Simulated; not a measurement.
## SiNi: parallel and opposed starts

Aim: find out whether SiNi keeps magnetic moments.

Program: an electronic-structure code. Level of theory: PBE with U = 5.4 eV on Ni d; plane waves, collinear spin, no spin–orbit coupling. Results are calculated unless marked as measured.

### Step 1. The starting structure

The structure is orthorhombic, space group Pnma (No. 62). The conventional cell has a = 5.173 Å, b = 3.338 Å, c = 5.605 Å, α = 90.00°, β = 90.00°, γ = 90.00°. Nearest to Si lie 6 Ni at 2.28 to 2.40 Å. Ni has 6 Si at 2.28 to 2.40 Å nearest. Farther neighbours are not listed.

### Step 2. Probe run

One run in the crystal's own cell, under PBE with U = 5.4 eV on Ni d, shows which elements keep a moment. Transition or f elements with 0.3 μB or more enter the spin model; moments induced on other atoms do not.

Contents of input.yaml:

```yaml
crystal:
  lattice:
    - [5.1731, 0.0, 0.0]
    - [0.0, 3.3381, 0.0]
    - [0.0, 0.0, 5.6049]
  atoms:
    - { symbol: Si, position: [0.32128, 0.75, 0.0825] }
    - { symbol: Si, position: [0.17872, 0.25, 0.5825] }
    - { symbol: Si, position: [0.82128, 0.75, 0.4175] }
    - { symbol: Si, position: [0.67872, 0.25, 0.9175] }
    - { symbol: Ni, position: [0.00779, 0.25, 0.18752], spin: 1.0 }
    - { symbol: Ni, position: [0.49221, 0.75, 0.68752], spin: 1.0 }
    - { symbol: Ni, position: [0.50779, 0.25, 0.31248], spin: 1.0 }
    - { symbol: Ni, position: [0.99221, 0.75, 0.81248], spin: 1.0 }
magnetization:
  spin_polarized: true
kpoints:
  mp_grid: { grid: [8, 12, 7] }
hamiltonian:
  xc: pbe
  hubbard: { sites: [{ species: Ni, l: d, u_eff: 5.4 }] }
scf:
  occupations: { method: fermi_dirac, width: 0.1 }
output:
  eigenvalues: true
```

The run is started by

```
$ dft run input.yaml --threads 4 --pin off --max-ram 9216MiB --backend cpu --events-out ev --progress --plain --runs-dir out
```

Numbers of over 12 decimals in the logs are rounded to 6 here.

What it wrote:

```text
Si: projections on atomic orbitals take those of the free atom [Ne] 3s2 3p2, of charge +0.00 (hamiltonian.pseudopotentials.projection_atoms); the dataset's partial waves leave at most 6.1e-8 of an orbital's norm unspanned inside its sphere
Ni: projections on atomic orbitals take those of the free atom [Ne] 3s2 3p6 3d8 4s2, of charge +0.00 (hamiltonian.pseudopotentials.projection_atoms); the dataset's partial waves leave at most 1.6e-6 of an orbital's norm unspanned inside its sphere
Engine: dft, aarch64-unknown-linux-gnu
Pseudopotentials: kind: paw
Pseudopotential: Si, paw, valence charge 4, recommended cutoff 420 eV (normal), Si.paw
Pseudopotential: Ni, paw, valence charge 18, recommended cutoff 420 eV (normal), Ni.paw
Functional definition: PBE
  parameter kappa = 0.804
  parameter beta = 0.066725
  exchange = pbe_x(kappa = kappa, mu = beta*pi^2/3)
  correlation = pbe_c(beta = beta)
Crystal: 8 atoms, lattice volume = 96.787 Å³
Basis set: ecut = 420 eV, 1905 PW (Γ)
Bands: 56, of which v1, the nominal top of the filled ones, is band 44 counted from 1 (43 counted from 0)
Symmetry: 8 space group operations
Space group: Pnma (ITA 62), of the structure as read, at distance tolerance 4.6e-5 Å
Magnetic group: BNS 62.441 (UNI 539), of the structure as read, at distance tolerance 4.6e-5 Å
k-points: 140 of 672
Non-local potential: Si, projectors of the file, l = 0: 2, l = 1: 2, l = 2: 2
Non-local potential: Ni, projectors of the file, l = 0: 3, l = 1: 2, l = 2: 3, l = 3: 1
PAW form: soft (Blöchl's): semilocal exchange-correlation on the pseudo side does not see the compensation charge
PAW one-centre angular grid: Si, 110 points (default); XC on 64 Gauss nodes
PAW one-centre angular grid: Ni, 590 points (default); XC on 64 Gauss nodes
Initial density: superposition of atomic densities (chi_scale 0.1, normalization cell)
Starting moments: Σ|m| = 4 μB on 4 of 8 sites
Initial wavefunctions: pseudopotential atomic-orbital guess
Functional: x = pbe(κ = 0.804, μ = 0.219515), c = pbe(β = 0.066725)
SCF iter   1: F=—  HF=-25897.398990 eV  |F-HF|=—  |Δ(HF+E_count)|=         —  Δρ=1.45e-1 (↑2.87e-2 ↓1.45e-1)  dr2=2.28e1  dr2_m=3.91e0  M=0.566 μB ∫|m|=1.261 μB  β_m=0.30  ethr=3.10e-3  ⟨swp⟩=6.7  Hψ=58373  notcnv=0  defer=101
preconditioner: auto → Kerker (q_TF=auto, 2.685 Å⁻¹)  [metal: Δε(μ)=0.007 eV  Ē_g=9.389 eV  σ=0.100 eV  W_gap=0.02  n_scr=38 (ndim 8)  ℏωp=28.2 eV  f_vac=0.000  D(μ)=1.88/eV (n_scr^D=8)]
spin=Collinear: Kerker preconditioning applied to the charge; magnetization (m = ρ↑ − ρ↓) channel mixes plain (no charge-response kernel on spin).
[...]
iter 14 did not close the SCF: its close was put off for a magnetic moment that had not settled (scf_convergence_deferred on its scf_iter line)
SCF iter  14: F=-25896.220223 eV  HF=-25896.220223 eV  |F-HF|=1.46e-9  |Δ(HF+E_count)|=   4.78e-8  Δρ=1.29e-6 (↑1.29e-6 ↓1.17e-6)  dr2=3.06e-9  dr2_m=3.87e-10  M=-0.000 μB ∫|m|=0.000 μB  β_m=1.00  ethr=4.00e-11  ⟨swp⟩=2.0  Hψ=42946  notcnv=0
SCF iter  15: F=-25896.220223 eV  HF=-25896.220223 eV  |F-HF|=1.56e-10  |Δ(HF+E_count)|=  4.44e-10  Δρ=3.66e-7 (↑2.32e-7 ↓3.66e-7)  dr2=2.58e-10  dr2_m=1.86e-11  M=-0.000 μB ∫|m|=0.000 μB  ethr=3.48e-12  ⟨swp⟩=1.8  Hψ=42443  notcnv=0
SCF 1 converged in 15 iterations: F = -25896.220223 eV  dr2 = 2.58e-10
[...]
WARN: the starting moments were not kept: the SCF closed with an absolute magnetisation of 6.8e-6 μB, where they sum to 4 μB in size (4 sites). That is at most 0.1 of that sum. Measured as dr2_m measures the in/out step, that magnetisation stands 1.1e-11 eV from none, at or under the dr2_threshold of 1.0e-7 eV: it is no larger than a step whose dr2_m would equal this threshold. The system may hold no moment; this SCF [...]
SCF converged after 15 iterations
Magnetization: -0.0000 μB (44.0000 up, 44.0000 down)
Absolute magnetization: 0.0000 μB (∫|ρ↑−ρ↓|, with the PAW one-centre terms)
Spin contamination: 0.0000 ħ² per cell (⟨S²⟩ above its minimum at these occupations)
Per-site moments (μB) at R_I (Å): [(-2.2583515474957946e-7, 0.939591), (-2.258351543966915e-7, 0.939591), (-2.25835154658458e-7, 0.939591), (-2.2583515471807564e-7, 0.939591), (-7.069353748544092e-7, 0.939591), (-7.069353747919164e-7, 0.939591), (-7.069353747871051e-7, 0.939591), (-7.069353746118601e-7, 0.939591)]
Free energy (F): -25896.220223 eV
Harris-Foulkes:  -25896.220223 eV  (|F-HF|=1.56e-10)
Internal energy: -25896.152978 eV  (E = F + TS)
E sigma→0 (E₀):  -25896.186601 eV
Entropy (-TS):   -0.067244 eV (-8.406 meV/atom)
Fermi energy:    14.368796 eV
--- Per-component energies (eV) ---
  E_band       = -1304.244886
  E_kinetic    = 1321.141127
  E_local      = -17955.123559  (includes V_loc(G=0)·N_el)
  E_nonlocal   = 2667.161367
  E_hartree    = 7765.451525
  E_xc         = -567.672767
  E_vxc        = -635.003875  (∫ρ·V_xc dr)
  E_hubbard    = 9.309283  (on-site DFT+U / exact-exchange correction)
  E_vhub       = -78.863432  (the Hubbard potential's part of the band-sum identity)
  E_paw        = -8593.306681  (= ΣΔE_a)
  E_vpaw       = -2154.464213  (= ΣTr[D̂ρ^β])
  E_aug_tail   = 0.002267  (compensation charges beyond the density's cutoff)
  E_ewald      = -10543.115540
  E_smearing   = -0.067244  (= −TS)
  E_closure    = -0.000000  (closes the sum)
  Σ components = -25896.220223   (vs F -25896.220223, Δ=0.00e0)
--- Band table (eV; the first three rows and the last of 280) ---
  k-point 0 ↑: bands = [... 40 lower, 12.2413, 12.7573, 13.1662, 13.6043, 14.9567, 15.6202, 17.8931, 18.7055, ... 8 higher]
  k-point 1 ↑: bands = [... 40 lower, 12.3916, 12.7633, 12.9838, 13.8491, 15.1662, 15.9257, 17.5512, 18.7442, ... 8 higher]
  k-point 2 ↑: bands = [... 40 lower, 12.4867, 12.5646, 12.9656, 14.4307, 15.3435, 16.6387, 16.8307, 17.9447, ... 8 higher]
  k-point 139 ↓: bands = [... 40 lower, 11.8192, 11.8192, 11.8192, 11.8192, 16.8782, 16.8782, 16.8782, 16.8782, ... 8 higher]
Occupation matrices written to <dir>
```

The job ended after 48 s (4 threads of Arm Neoverse V1, shared host; peak memory 1.4 GiB; 3 min of CPU time).

In the SCF lines HF is the Harris–Foulkes energy and dr2 the Hartree energy of the density residual, in eV; the loop may stop once dr2 is under the threshold and the program's other checks hold. Hψ counts applications of the Hamiltonian.

No atom keeps a moment above 0.05 μB.

The run ends non-magnetic; no element reaches 0.3 μB.

### Step 3. Parallel+++ start

The parallel start is run again with a narrower occupation width, which is kinder to small moments.

input.yaml, as its differences from that of step 2:

```diff
@@ -22,3 +22,3 @@
 scf:
-  occupations: { method: fermi_dirac, width: 0.1 }
+  occupations: { method: fermi_dirac, width: 0.08 }
 output:
```

What it wrote:

```text
[...]
Crystal: 8 atoms, lattice volume = 96.787 Å³
Basis set: ecut = 420 eV, 1905 PW (Γ)
Bands: 56, of which v1, the nominal top of the filled ones, is band 44 counted from 1 (43 counted from 0)
[... 1 set-up line left out ...]
[...]
k-points: 140 of 672
[...]
Starting moments: Σ|m| = 4 μB on 4 of 8 sites
[...]
SCF iter   1: F=—  HF=-25897.387869 eV  |F-HF|=—  |Δ(HF+E_count)|=         —  Δρ=1.45e-1 (↑2.87e-2 ↓1.45e-1)  dr2=2.28e1  dr2_m=3.91e0  M=0.568 μB ∫|m|=1.260 μB  β_m=0.30  ethr=3.10e-3  ⟨swp⟩=6.6  Hψ=58165  notcnv=0  defer=111
[...]
SCF iter  15: F=-25896.208037 eV  HF=-25896.208037 eV  |F-HF|=1.31e-10  |Δ(HF+E_count)|=  4.33e-10  Δρ=3.47e-7 (↑2.18e-7 ↓3.47e-7)  dr2=2.30e-10  dr2_m=1.98e-11  M=-0.000 μB ∫|m|=0.000 μB  ethr=3.06e-12  ⟨swp⟩=1.7  Hψ=42672  notcnv=0
SCF 1 converged in 15 iterations: F = -25896.208037 eV  dr2 = 2.30e-10
[...]
SCF converged after 15 iterations
Magnetization: -0.0000 μB (44.0000 up, 44.0000 down)
Absolute magnetization: 0.0000 μB (∫|ρ↑−ρ↓|, with the PAW one-centre terms)
[...]
Per-site moments (μB) at R_I (Å): [(-2.2477161844847712e-7, 0.939591), (-2.2477161843804713e-7, 0.939591), (-2.2477161848598093e-7, 0.939591), (-2.247716184133626e-7, 0.939591), (-8.434026948100348e-7, 0.939591), (-8.434026947107907e-7, 0.939591), (-8.434026946870112e-7, 0.939591), (-8.434026948074638e-7, 0.939591)]
Free energy (F): -25896.208037 eV
[...]
Internal energy: -25896.164309 eV  (E = F + TS)
E sigma→0 (E₀):  -25896.186173 eV
Entropy (-TS):   -0.043728 eV (-5.466 meV/atom)
Fermi energy:    14.375127 eV
[...]
--- Band table (eV; the first three rows and the last of 280) ---
  k-point 0 ↑: bands = [... 40 lower, 12.2415, 12.7577, 13.1664, 13.6042, 14.9569, 15.6203, 17.8928, 18.7055, ... 8 higher]
  k-point 1 ↑: bands = [... 40 lower, 12.3918, 12.7637, 12.9840, 13.8491, 15.1663, 15.9258, 17.5511, 18.7442, ... 8 higher]
  k-point 2 ↑: bands = [... 40 lower, 12.4870, 12.5649, 12.9660, 14.4307, 15.3435, 16.6387, 16.8306, 17.9448, ... 8 higher]
  k-point 139 ↓: bands = [... 40 lower, 11.8197, 11.8197, 11.8197, 11.8197, 16.8783, 16.8783, 16.8783, 16.8783, ... 8 higher]
Occupation matrices written to <dir>
```

It took 47 s on 4 threads; peak memory 1.4 GiB; 3 min of CPU time.

No atom keeps a moment above 0.05 μB.

The run ends non-magnetic.

### Step 4. Compensated +−+− start

Some crystals lose a parallel moment but keep an opposed one, so this pattern is tried.

input.yaml, the sections that differ from step 3:

```yaml
crystal:
  lattice:
    - [5.1731, 0.0, 0.0]
    - [0.0, 3.3381, 0.0]
    - [0.0, 0.0, 5.6049]
  atoms:
    - { symbol: Si, position: [0.32128, 0.75, 0.0825] }
    - { symbol: Si, position: [0.17872, 0.25, 0.5825] }
    - { symbol: Si, position: [0.82128, 0.75, 0.4175] }
    - { symbol: Si, position: [0.67872, 0.25, 0.9175] }
    - { symbol: Ni, position: [0.00779, 0.25, 0.18752], spin: 1.0 }
    - { symbol: Ni, position: [0.49221, 0.75, 0.68752], spin: -1.0 }
    - { symbol: Ni, position: [0.50779, 0.25, 0.31248], spin: 1.0 }
    - { symbol: Ni, position: [0.99221, 0.75, 0.81248], spin: -1.0 }
output:
  eigenvalues: true
  write_density: true
  write_potential: true
  elf: true
  volumetric_format: npy
# magnetization, kpoints, hamiltonian, scf: as in step 3
```

What it wrote:

```text
[...]
Crystal: 8 atoms, lattice volume = 96.787 Å³
Basis set: ecut = 420 eV, 1905 PW (Γ)
Bands: 56, of which v1, the nominal top of the filled ones, is band 44 counted from 1 (43 counted from 0)
Symmetry: 4 space group operations
[...]
k-points: 140 of 672 (time reversal used)
[...]
Starting moments: Σ|m| = 4 μB on 4 of 8 sites
[...]
k-point 1 ↑: bands = [... 40 lower, 12.3918, 12.7637, 12.9840, 13.8491, 15.1663, 15.9258, 17.5511, 18.7442, ... 8 higher]
  k-point 2 ↑: bands = [... 40 lower, 12.4870, 12.5649, 12.9660, 14.4307, 15.3435, 16.6387, 16.8306, 17.9448, ... 8 higher]
  k-point 139 ↓: bands = [... 40 lower, 11.8197, 11.8197, 11.8197, 11.8197, 16.8783, 16.8783, 16.8783, 16.8783, ... 8 higher]
Occupation matrices written to <dir>
[key lines of the parts left out:]
SCF converged after 18 iterations
Magnetization: -0.0000 μB (44.0000 up, 44.0000 down)
Free energy (F): -25896.208037 eV
Fermi energy:    14.375126 eV
```

Run time: 4.2 min. Hardware: 4 threads; peak memory 1.8 GiB; 17 min of CPU time.

No atom keeps a moment above 0.05 μB.

The run ends non-magnetic.

### Step 5. Compensated ++−− start

Some crystals lose a parallel moment but keep an opposed one, so this pattern is tried.

input.yaml, the sections that differ from step 4:

```yaml
crystal:
  lattice:
    - [5.1731, 0.0, 0.0]
    - [0.0, 3.3381, 0.0]
    - [0.0, 0.0, 5.6049]
  atoms:
    - { symbol: Si, position: [0.32128, 0.75, 0.0825] }
    - { symbol: Si, position: [0.17872, 0.25, 0.5825] }
    - { symbol: Si, position: [0.82128, 0.75, 0.4175] }
    - { symbol: Si, position: [0.67872, 0.25, 0.9175] }
    - { symbol: Ni, position: [0.00779, 0.25, 0.18752], spin: 1.0 }
    - { symbol: Ni, position: [0.49221, 0.75, 0.68752], spin: 1.0 }
    - { symbol: Ni, position: [0.50779, 0.25, 0.31248], spin: -1.0 }
    - { symbol: Ni, position: [0.99221, 0.75, 0.81248], spin: -1.0 }
output:
  eigenvalues: true
# magnetization, kpoints, hamiltonian, scf: as in step 4
```

What it wrote:

```text
[...]
Crystal: 8 atoms, lattice volume = 96.787 Å³
Basis set: ecut = 420 eV, 1905 PW (Γ)
Bands: 56, of which v1, the nominal top of the filled ones, is band 44 counted from 1 (43 counted from 0)
[... 1 set-up line left out ...]
[...]
k-points: 140 of 672 (time reversal used)
[...]
Starting moments: Σ|m| = 4 μB on 4 of 8 sites
[...]
k-point 1 ↑: bands = [... 40 lower, 12.3918, 12.7637, 12.9840, 13.8491, 15.1663, 15.9258, 17.5511, 18.7442, ... 8 higher]
  k-point 2 ↑: bands = [... 40 lower, 12.4870, 12.5649, 12.9660, 14.4307, 15.3435, 16.6387, 16.8306, 17.9448, ... 8 higher]
  k-point 139 ↓: bands = [... 40 lower, 11.8197, 11.8197, 11.8197, 11.8197, 16.8783, 16.8783, 16.8783, 16.8783, ... 8 higher]
Occupation matrices written to <dir>
[key lines of the parts left out:]
SCF converged after 18 iterations
Magnetization: -0.0000 μB (44.0000 up, 44.0000 down)
Free energy (F): -25896.208037 eV
Fermi energy:    14.375125 eV
```

The job ended after 4.4 min (4 threads; peak memory 1.9 GiB; 18 min of CPU time).

No atom keeps a moment above 0.05 μB.

The run ends non-magnetic.

### Step 6. Summary of results

| Quantity | Value |
| --- | --- |
| start “parallel ++++” | non-magnetic |
| start “compensated +−+−” | non-magnetic |
| start “compensated ++−−” | non-magnetic |

What this shows: SiNi keeps no moment at this level from any start that finished.

[Logs and program files are shortened in this print: banners, set-up blocks, solver, clock and traceback lines can be left out without a mark of their own.]

[Logs are printed without paths, hosts, clocks, repeated set-up lines and the standing remarks that a program may print on its own settings, such as how far it seeks lower states.]

[Hosts, paths, dates, database ids (printed as entryN), source tags and the programs' standing remarks are cut or masked in the printed files.]

[Where a cell is said to come from a database of computed structures, the database is the Materials Project.]
